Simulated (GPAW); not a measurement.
**BaHCl (P4/nmm): G0W0 on several meshes in GPAW**

Wanted: mesh dependence and cost of G0W0 for BaHCl (P4/nmm).

Program: GPAW 26.7.0. Level of theory: LDA and many-body steps on it, plane waves. Results are calculated unless marked as measured.

This is a report of a sequence of runs, with most program output left out.

### 1. The starting structure

The structure is tetragonal, space group P4/nmm (No. 129). Conventional cell: a = 4.408 Å, b = 4.408 Å, c = 7.202 Å, α = 90.00°, β = 90.00°, γ = 90.00°. Nearest to Ba lie 4 H at 2.69 Å and 6 Cl at 3.13 to 4.07 Å. Nearest to H lie 4 Ba at 2.69 Å. Nearest to Cl lie 6 Ba at 3.13 to 4.07 Å and 4 H at 3.35 Å. Farther neighbours and most contacts between anions are not listed.

As a file:

```cif
data_structure
_symmetry_space_group_name_H-M 'P4/nmm:1'
_symmetry_Int_Tables_number 129
_cell_length_a 4.4080
_cell_length_b 4.4080
_cell_length_c 7.2020
_cell_angle_alpha 90.000
_cell_angle_beta 90.000
_cell_angle_gamma 90.000
_cell_volume 139.94
loop_
_atom_site_label
_atom_site_type_symbol
_atom_site_symmetry_multiplicity
_atom_site_Wyckoff_symbol
_atom_site_fract_x
_atom_site_fract_y
_atom_site_fract_z
_atom_site_occupancy
Ba1 Ba 2 c 0.00000 0.50000 0.21500 1
H1 H 2 a 0.00000 0.00000 0.00000 1
Cl1 Cl 2 c 0.00000 0.50000 0.65000 1
```

The cell and positions come from the Crystallography Open Database and are kept as given unless a step says otherwise. Spin-orbit coupling is left out unless a step names it.

### 2. Empty states on the mesh, 2×2×2 mesh, 480 bands

This step: GPAW 26.7.0; DFT, LDA, plane waves, PAW.

The sums over transitions need many empty states on a uniform mesh; this step solves for them.

Input file run.py:

```python
import json
import numpy as np
from gpaw.mpi import world
from gpaw import GPAW

calc = GPAW('gs.gpw').fixed_density(kpts={'size': (2, 2, 2), 'gamma': True},
    parallel={'domain': 1, 'band': 1},
    txt='nscf.txt')
calc.diagonalize_full_hamiltonian(nbands=480)
calc.write('full.gpw', mode='all')
res = {}
kpts = calc.get_ibz_k_points()
res['kpts'] = kpts
res['eigenvalues'] = [calc.get_eigenvalues(kpt=k) for k in range(len(kpts))]
res['n_electrons'] = calc.get_number_of_electrons()

if world.rank == 0:
    with open('result.json', 'w') as f:
        json.dump(res, f, default=lambda x: x.tolist())
```

Started as:

```bash
> mpirun -n 4 gpaw python run.py
```

It took 3.3 min on 4 MPI ranks of Arm Neoverse V1, shared host; peak memory 6.8 GiB; 13 min of CPU time.

Numbers from this step:

| Quantity | Value |
| --- | --- |
| gap | 2.998 eV |
| k of the valence top | 0, 0, 0.5 |
| k of the conduction bottom | 0, 0, 0.5 |
| least direct gap | 2.998 eV |
| k points computed | 6 |
| lowest point of the top converged band, above the valence top | 118.1076 eV |

On this mesh the gap is 2.998 eV.

### 3. 2×2×2

G0W0 replaces the xc potential by the self-energy, built once from these orbitals. Only a window of levels is corrected, while the sums run over the empty bands that the input names.

This step: G0W0 on LDA, plane waves, PAW.

Input file run.py:

```python
import json
import numpy as np
from gpaw.mpi import world
from gpaw.response.g0w0 import G0W0

gw = G0W0('full.gpw',
    filename='gw',
    kpts=[0, 1],
    bands=(16, 20),
    ecut=78,
    nbands=218,
    integrate_gamma='WS',
    ppa=True)
gw.calculate()
res = {mode: {k: v for k, v in r.items() if k != 'sigma_eskwn'}
       for mode, r in gw.all_results.items()}

if world.rank == 0:
    with open('result.json', 'w') as f:
        json.dump(res, f, default=lambda x: x.tolist())
```

Started as:

```bash
> mpirun -n 4 gpaw python run.py
```

It took 34 s on 4 MPI ranks; peak memory 1.6 GiB; 2.2 min of CPU time.

This step gave:

- G0W0 gap on the points computed: 4.979 eV
- least direct G0W0 gap on the computed points: 4.979 eV
- Z at the valence top: 0.7964
- Z at the conduction bottom: 0.8447
- starting gap on the mesh: 2.998 eV
- k of the valence top: 0, 0, 0.5
- k of the conduction bottom: 0, 0, 0.5

The gap on the mesh goes from 3.00 eV to 4.98 eV, a correction of +1.98 eV.

### 4. Empty states on the mesh, 2×2×1 mesh, 228 bands

This step: DFT, LDA, plane waves, PAW.

Input file run.py:

```python
import json
import numpy as np
from gpaw.mpi import world
from gpaw import GPAW

calc = GPAW('gs.gpw').fixed_density(kpts={'size': (2, 2, 1), 'gamma': True},
    nbands=266,
    convergence={'bands': 228},
    txt='nscf.txt')
calc.write('full.gpw', mode='all')
res = {}
kpts = calc.get_ibz_k_points()
res['kpts'] = kpts
res['eigenvalues'] = [calc.get_eigenvalues(kpt=k) for k in range(len(kpts))]
res['n_electrons'] = calc.get_number_of_electrons()

if world.rank == 0:
    with open('result.json', 'w') as f:
        json.dump(res, f, default=lambda x: x.tolist())
```

Started as:

```bash
> mpirun -n 4 gpaw python run.py
```

Elapsed: 47 s, on 4 MPI ranks; peak memory 0.8 GiB; 3.1 min of CPU time.

This step gave:

* gap: 3.898 eV
* k of the valence top: 0.5, 0, 0
* k of the conduction bottom: 0, 0, 0
* least direct gap: 3.899 eV
* k points computed: 3
* lowest point of the top converged band, above the valence top: 69.3141 eV

On this mesh the gap is 3.898 eV.

### 5. 2×2×1

This step: G0W0 on LDA, plane waves, PAW.

Input file run.py:

```python
import json
import numpy as np
from gpaw.mpi import world
from gpaw.response.g0w0 import G0W0

gw = G0W0('full.gpw',
    filename='gw',
    kpts=[0, 1],
    bands=(16, 20),
    ecut=78,
    nbands=218,
    integrate_gamma='WS',
    ppa=True)
gw.calculate()
res = {mode: {k: v for k, v in r.items() if k != 'sigma_eskwn'}
       for mode, r in gw.all_results.items()}

if world.rank == 0:
    with open('result.json', 'w') as f:
        json.dump(res, f, default=lambda x: x.tolist())
```

Started as:

```bash
> mpirun -n 4 gpaw python run.py
```

Elapsed: 15 s, on 4 MPI ranks; peak memory 1.5 GiB.

Numbers from this step:

| Item | Value |
| --- | --- |
| G0W0 gap on the points computed | 5.884 eV |
| least direct G0W0 gap on the computed points | 5.884 eV |
| Z at the valence top | 0.7940 |
| Z at the conduction bottom | 0.8401 |
| starting gap on the mesh | 3.898 eV |
| k of the valence top | 0, 0, 0 |
| k of the conduction bottom | 0, 0, 0 |

Against G0W0 in GPAW (2×2×2 mesh, 218 bands, screening to 78 eV, Godby-Needs plasmon pole), the gap moves by +0.904 eV.

### 6. Side by side

Times are wall times on 4 MPI ranks of Arm Neoverse V1, shared host, good to a factor of about two.

```tsv
run	mesh	bands	screening cutoff (eV)	DFT gap (eV)	gap on the mesh (eV)	direct (eV)	time
2×2×2	2×2×2	218	78	2.998	4.979	4.979	34 s
2×2×1	2×2×1	218	78	3.898	5.884	5.884	15 s
```

### 7. Summary of results

| Item | Value |
| --- | --- |
| 2×2×2 | 4.979 eV |
| 2×2×1 | 5.884 eV |
| known limits | not at the basis limit; no spin-orbit coupling; coarse k mesh |

In words: 2×2×1: +0.904 eV against 2×2×2, +0.899 eV of it in the start. Bands and cutoff are finite, so the gap is not at the basis limit. The miss can reach some tenths of an eV and take either sign; the mesh is an error of its own. These stock PAW sets were not made for GW. In the G0W0 runs levels were corrected at 2 k points alone, so a gap called «on the mesh» is the least over those, and an edge elsewhere would be missed. The 2×2×2 mesh is coarse for this cell, which bears on the long-range parts of exchange and screening. Mesh or cutoff lie under what a gap needs, so these runs test behaviour and cost; their gaps are not to be quoted. The many-body steps are scalar-relativistic: spin-orbit coupling is not in them.

[Paths, hosts, dates, memory and timing lines, banners, echoed tables and standing remarks are left out of the program output.]

[Logs are printed without paths, hosts, clocks, repeated set-up lines and the standing remarks that a program may print on its own settings, such as how far it seeks lower states.]

[Runs of the session that timed out or met a known fault of the program may be left out.]

[Hosts, paths, dates, database ids (printed as entryN), source tags and the programs' standing remarks are cut or masked in the printed files.]
